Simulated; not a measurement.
## BaMgF4 (Cmc2_1): the host for defect calculations

Before any defect goes in: BaMgF4 (Cmc2_1) at rest, and how it screens a charge.

Program: an electronic-structure code. Level of theory: plane-wave PAW DFT, PBEsol; relaxation of the host's cell and atoms; PAW set soft_1, in the first sound run; inputs show where later runs differ. Results are calculated unless marked as measured.

Most raw output is cut from this account.

## 1. The structure

It takes space group Cmc2_1 (No. 36, orthorhombic). The conventional cell has a = 4.139 Å, b = 14.447 Å, c = 5.824 Å, α = 90.00°, β = 90.00°, γ = 90.00°. Nearest to Ba lie 11 F at 2.62 to 3.29 Å. Nearest to Mg lie 6 F at 1.93 to 2.07 Å. Nearest to F lie 2 Mg at 2.07 Å and 3 Ba at 2.85 to 3.29 Å. Nearest to F lie 1 Mg at 1.96 Å and 3 Ba at 2.66 to 2.68 Å. Nearest to F lie 2 Mg at 1.95 to 2.00 Å and 2 Ba at 2.88 Å. Nearest to F lie 1 Mg at 1.93 Å and 3 Ba at 2.62 to 2.99 Å. Farther neighbours and most contacts between anions are not listed.

## 2. Host cell relaxation

Cell and atoms are relaxed together, until forces and stress fall under their thresholds.

Contents of cell/input.yaml:

```yaml
crystal:
  lattice:
    - [2.0693077, -7.2233221, 0.0]
    - [2.0693077, 7.2233221, 0.0]
    - [0.0, 0.0, 5.8241744]
  atoms:
    - { symbol: Ba, position: [0.64623962, 0.35376038, 0.15537074] }
    - { symbol: Ba, position: [0.35376038, 0.64623962, 0.65537074] }
    - { symbol: Mg, position: [0.91356617, 0.08643383, 0.18897577] }
    - { symbol: Mg, position: [0.08643383, 0.91356617, 0.68897577] }
    - { symbol: F, position: [0.42164379, 0.57835621, 0.19540262] }
    - { symbol: F, position: [0.57835621, 0.42164379, 0.69540262] }
    - { symbol: F, position: [0.80430783, 0.19569217, 0.38882642] }
    - { symbol: F, position: [0.19569217, 0.80430783, 0.88882642] }
    - { symbol: F, position: [0.02317022, 0.97682978, 0.99429323] }
    - { symbol: F, position: [0.97682978, 0.02317022, 0.49429323] }
    - { symbol: F, position: [0.16825196, 0.83174804, 0.42661122] }
    - { symbol: F, position: [0.83174804, 0.16825196, 0.92661122] }
basis:
  ecutwfc: 420
  xc_grid: 2
hamiltonian:
  xc: pbesol
  pseudopotentials: { kind: paw, paw: { folder: soft_1 }, xc_functional: pbe }
kpoints:
  mp_grid: { grid: [7, 7, 5] }
scf:
  occupations: { method: fixed }
  max_iter: 100
relax:
  f_tol: 0.005
  max_steps: 60
  cell: {}
output:
  forces: true
  stress: true
checkpoint:
  write: "../cell.run"
  compress: false
  write_wavefunctions: false
  write_every: 100000
```

The run is started by

```console
> dft run input.yaml --threads 8 --pin off --max-ram 17899MiB --backend cpu --events-out ev --progress --plain --runs-dir out
```

Run time: 50 s. Hardware: 8 threads of Arm Neoverse V2, shared host; peak memory 0.9 GiB.

Step by step:

```tsv
step	energy less that of the first step (eV)	largest force component (eV/Å)	pressure (GPa)	volume (Å³)
1	0.0000	0.2180	-0.91	174.11
2	0.0020	0.3976	1.51	169.57
3	-0.0351	0.0862	0.17	171.92
4	-0.0381	0.1516	-0.47	174.39
5	-0.0452	0.0340	0.02	173.49
6	-0.0459	0.0129	0.05	173.51
7	-0.0460	0.0060	-0.01	173.58
8	-0.0460	0.0021	0.00	173.56
9	-0.0453	0.0023	-0.01	173.56
10	-0.0453	0.0011	0.00	173.58
11*	-0.0454	0.0011	0.01	173.58
```

Relaxation steps marked * repeat the geometry before them on a plane-wave basis chosen anew for their cell, so energy and pressure can jump there. The log counts 2 steps on a newly chosen plane-wave basis, not all of them marked here; energy and pressure can jump at such steps. Relaxation step 2 was tried and not accepted.

Forces are held to the 4 operations that the run works with; a distortion that breaks them can't arise in this run.

```tsv
conventional cell, symmetrised	before	after	change
a (Å)	4.139	4.092	-1.1 %
b (Å)	14.447	14.572	+0.9 %
c (Å)	5.824	5.822	-0.0 %
volume (Å³/atom)	14.51	14.47	-0.3 %
```

The atoms that moved most (Å, as changes of fractional coordinates times the final cell):

```tsv
atom	dx	dy	dz	length
F9	0.000	-0.078	0.084	0.114
F10	0.000	0.078	0.084	0.114
Ba2	0.000	0.066	-0.053	0.085
Ba1	0.000	-0.066	-0.053	0.085
F11	0.000	0.067	-0.040	0.078
F12	0.000	-0.067	-0.040	0.078
F5	0.000	0.011	0.048	0.050
F6	0.000	-0.011	0.048	0.050
```

Numbers from this step:

```yaml
pressure: 0.005307 GPa
```

The relaxation ends with a largest force component of 0.0011 eV/Å and a pressure of 0.01 GPa.

## 3. Dielectric tensors of the host

The response to a uniform electric field gives the electronic dielectric tensor.

This step: plane-wave PAW DFPT, PBEsol; dielectric tensors, Born charges and zone-centre modes of the host; PAW set soft_1.

Contents of eps/input.yaml:

```yaml
crystal:
  lattice:
    - [2.0459044807, -7.2857847719, 0.0]
    - [2.0459044807, 7.2857847719, 0.0]
    - [0.0, 0.0, 5.8224952912]
  atoms:
    - { symbol: Ba, position: [0.6507705405, 0.3492294595, 0.1462847535] }
    - { symbol: Ba, position: [0.3492294595, 0.6507705405, 0.6462847535] }
    - { symbol: Mg, position: [0.9155695549, 0.0844304451, 0.1898228285] }
    - { symbol: Mg, position: [0.0844304451, 0.9155695549, 0.6898228285] }
    - { symbol: F, position: [0.4208712419, 0.5791287581, 0.2036848271] }
    - { symbol: F, position: [0.5791287581, 0.4208712419, 0.7036848271] }
    - { symbol: F, position: [0.8027531132, 0.1972468868, 0.3812815661] }
    - { symbol: F, position: [0.1972468868, 0.8027531132, 0.8812815661] }
    - { symbol: F, position: [0.0284902108, 0.9715097892, 1.0086640158] }
    - { symbol: F, position: [0.9715097892, 0.0284902108, 0.5086640158] }
    - { symbol: F, position: [0.1636389648, 0.8363610352, 0.419742009] }
    - { symbol: F, position: [0.8363610352, 0.1636389648, 0.919742009] }
basis:
  ecutwfc: 420
hamiltonian:
  xc: pbesol
  pseudopotentials: { kind: paw, paw: { folder: soft_1 }, xc_functional: pbe }
kpoints:
  mp_grid: { grid: [6, 6, 4] }
scf:
  occupations: { method: fixed }
  max_iter: 100
phonons:
  method: dfpt
  dielectric: true
  rigid_motions: translations
```

The job ended after 6.1 min (8 threads; peak memory 3.6 GiB; 47 min of CPU time).

Electronic dielectric tensor:

```
2.39 0.00 0.00
0.00 2.29 0.00
0.00 0.00 2.35
```

Static dielectric tensor:

```
 8.31  0.00  0.00
 0.00 18.73  0.00
 0.00  0.00  8.75
```

The principal values of the electronic dielectric tensor are 2.29, 2.35 and 2.39. The principal values of the static dielectric tensor are 8.31, 8.75 and 18.73.

## 4. Defect free supercell relaxed in its symmetry

This cell, the one that will hold the defects, is built from the relaxed host. Its coarser k-points can move the atoms a little, so it is relaxed from the symmetric sites, as the reference for the test of stability.

This step: plane-wave PAW DFT, PBEsol; relaxation of the defect-free supercell in its symmetry; PAW set soft_1.

System of this step: BaMgF4 (Cmc2_1). The cell holds 48 atoms: 8 Ba, 8 Mg and 32 F. Its edges and angles: a = 8.184 Å, b = 11.645 Å, c = 7.568 Å, α = 90.0°, β = 105.7°, γ = 90.0°.

Contents of pristine.symmetric/input.yaml:

```yaml
crystal:
  lattice:
    - [8.1836179228, 0.0, 0.0]
    - [0.0, 0.0, -11.6449905825]
    - [-2.0459044807, 7.2857847719, 0.0]
  atoms:
    - { symbol: Ba, position: [0.1746147298, 0.4268576232, 0.6984589191] }
    - { symbol: Ba, position: [0.3253852703, 0.1768576233, 0.3015410809] }
    - { symbol: Mg, position: [0.0422152226, 0.4050885858, 0.1688608901] }
    - { symbol: Mg, position: [0.4577847774, 0.1550885858, 0.8311391099] }
    - { symbol: F, position: [0.289564379, 0.3981575864, 0.1582575162] }
    - { symbol: F, position: [0.210435621, 0.1481575864, 0.8417424838] }
    - { symbol: F, position: [0.0986234434, 0.309359217, 0.3944937736] }
    - { symbol: F, position: [0.4013765566, 0.059359217, 0.6055062264] }
[... 36 atom lines left out ...]
    - { symbol: F, position: [0.9857548946, 0.4956679921, 0.9430195784] }
    - { symbol: F, position: [0.5142451054, 0.7456679921, 0.0569804216] }
    - { symbol: F, position: [0.9181805176, 0.7901289955, 0.6727220705] }
    - { symbol: F, position: [0.5818194824, 0.5401289955, 0.3272779295] }
basis:
  ecutwfc: 420
  xc_grid: 2
hamiltonian:
  xc: pbesol
  pseudopotentials: { kind: paw, paw: { folder: soft_1 }, xc_functional: pbe }
kpoints:
  mp_grid: { grid: [1, 1, 1] }
scf:
  occupations: { method: fermi_dirac, width: 0.01 }
  max_iter: 100
  lower_state_search: "off"
output:
  forces: true
relax:
  f_tol: 0.015
  max_steps: 60
  escape_saddle: false
checkpoint:
  write: "../pristine.symmetric.run"
  compress: false
  write_wavefunctions: false
  write_every: 100000
```

The job ended after 5.8 s (8 threads; peak memory 0.88 GiB; 38 s of CPU time).

Hardly anything moved in the relaxation; the energy changed by under 0.2 meV an atom.

## 5. Defect free supercell relaxed from displaced atoms

This step: plane-wave PAW DFT, PBEsol; relaxation of the defect-free supercell from random displacements, a test of the host's stability; PAW set soft_1.

pristine.rattled/input.yaml, as its differences from pristine.symmetric/input.yaml of step 4:

```diff
@@ -70,6 +70,6 @@
   f_tol: 0.015
-  max_steps: 60
-  escape_saddle: false
+  max_steps: 120
+  random_displacement: { amplitude: 0.06, seed: 932 }
 checkpoint:
-  write: "../pristine.symmetric.run"
+  write: "../pristine.rattled.run"
   compress: false
```

It took 8.7 s on 8 threads; peak memory 0.87 GiB; 59 s of CPU time.

The steps of the relaxation:

```tsv
step	energy less that of the first step (eV)	largest force component (eV/Å)
1	0.0000	0.7553
2	-0.0551	1.0844
3	-0.5386	0.1203
4	-0.5529	0.0175
5	-0.5532	0.0104
```

The relaxation ends 12 meV an atom lower than the displaced start, with a largest force component of 0.010 eV/Å.

## 6. Host on a dense mesh

This step: plane-wave PAW DFT, PBEsol; single point of the defect-free host, a test of the k-point sampling; PAW set soft_1.

System of this step: BaMgF4 (Cmc2_1). It takes space group Cmc2_1 (No. 36, orthorhombic). The conventional cell has a = 4.092 Å, b = 14.572 Å, c = 5.822 Å, α = 90.00°, β = 90.00°, γ = 90.00°. Nearest to Ba lie 11 F at 2.60 to 3.41 Å. Nearest to Mg lie 6 F at 1.95 to 2.05 Å. Nearest to F lie 2 Mg at 2.05 Å and 3 Ba at 2.78 to 3.41 Å. F has 1 Mg at 1.99 Å and 3 Ba at 2.60 to 2.65 Å nearest. Nearest to F lie 2 Mg at 1.95 to 2.03 Å and 2 Ba at 2.83 Å. Nearest to F lie 1 Mg at 1.95 Å and 3 Ba at 2.60 to 3.01 Å. Farther neighbours and most contacts between anions are not listed.

dense/input.yaml, as its differences from eps/input.yaml of step 3:

```diff
@@ -20,2 +20,3 @@
   ecutwfc: 420
+  xc_grid: 2
 hamiltonian:
@@ -24,9 +25,11 @@
 kpoints:
-  mp_grid: { grid: [6, 6, 4] }
+  mp_grid: { grid: [7, 7, 5] }
 scf:
-  occupations: { method: fixed }
+  occupations: { method: fermi_dirac, width: 0.01 }
   max_iter: 100
-phonons:
-  method: dfpt
-  dielectric: true
-  rigid_motions: translations
+  lower_state_search: "off"
+checkpoint:
+  write: "../dense.run"
+  compress: false
+  write_wavefunctions: false
+  write_every: 100000
```

The job ended after 7 s (8 threads; peak memory 0.88 GiB).

## 7. Defect free supercell at the zone centre

The supercell is run at the zone centre, to see how far that sampling misses the dense mesh.

System of this step: BaMgF4 (Cmc2_1). The cell holds 48 atoms: 8 Ba, 8 Mg and 32 F. Cell: a = 8.184 Å, b = 11.645 Å, c = 7.568 Å, α = 90.0°, β = 105.7°, γ = 90.0°.

pristine.sampling_gamma/input.yaml, as its differences from pristine.rattled/input.yaml of step 5:

```diff
@@ -66,10 +66,4 @@
   lower_state_search: "off"
-output:
-  forces: true
-relax:
-  f_tol: 0.015
-  max_steps: 120
-  random_displacement: { amplitude: 0.06, seed: 932 }
 checkpoint:
-  write: "../pristine.rattled.run"
+  write: "../pristine.sampling_gamma.run"
   compress: false
```

Elapsed: 2.6 s, on 8 threads; peak memory 0.85 GiB; 17 s of CPU time.

## 8. What came out

```yaml
primitive_cell_vectors_lengths: 7.568, 7.568, 5.822 Å
electronic_dielectric_constant: principal values (2.29, 2.35, 2.39)
static_dielectric_constant: principal values (8.31, 8.75, 18.73)
gap_on_the_k_mesh_of_the_response_run_pbesol: 6.99 eV
supercell_relaxed_in_its_symmetry_less_the_displaced_and_relaxed_one: 0.000 eV
energy_an_atom_at_the_zone_centre_alone_less_that_on_the_dense_mesh: 0.003 eV
```

What this shows: Step 5: The energy fell by 0.553 eV from the randomly displaced start; against the sites as typed, F44 ends farthest off, by 0.01 Å, once the mean shift is taken out. The displaced cell ends within 0.01 eV of the symmetric one relaxed in its symmetry, so no lower structure shows in this supercell. The k-mesh can miss the band edges, so this gap is an upper bound at this level. All at zero temperature.

[Logs are printed without paths, hosts, clocks, repeated set-up lines and the standing remarks that a program may print on its own settings, such as how far it seeks lower states.]

[Hosts, paths, dates, database ids (printed as entryN), source tags and the programs' standing remarks are cut or masked in the printed files.]

[Runs of the host that timed out are not shown.]

[For some hosts the program warned that the k-mesh of the response run may be too coarse for force constants and the static dielectric constant; such warnings are not always shown.]
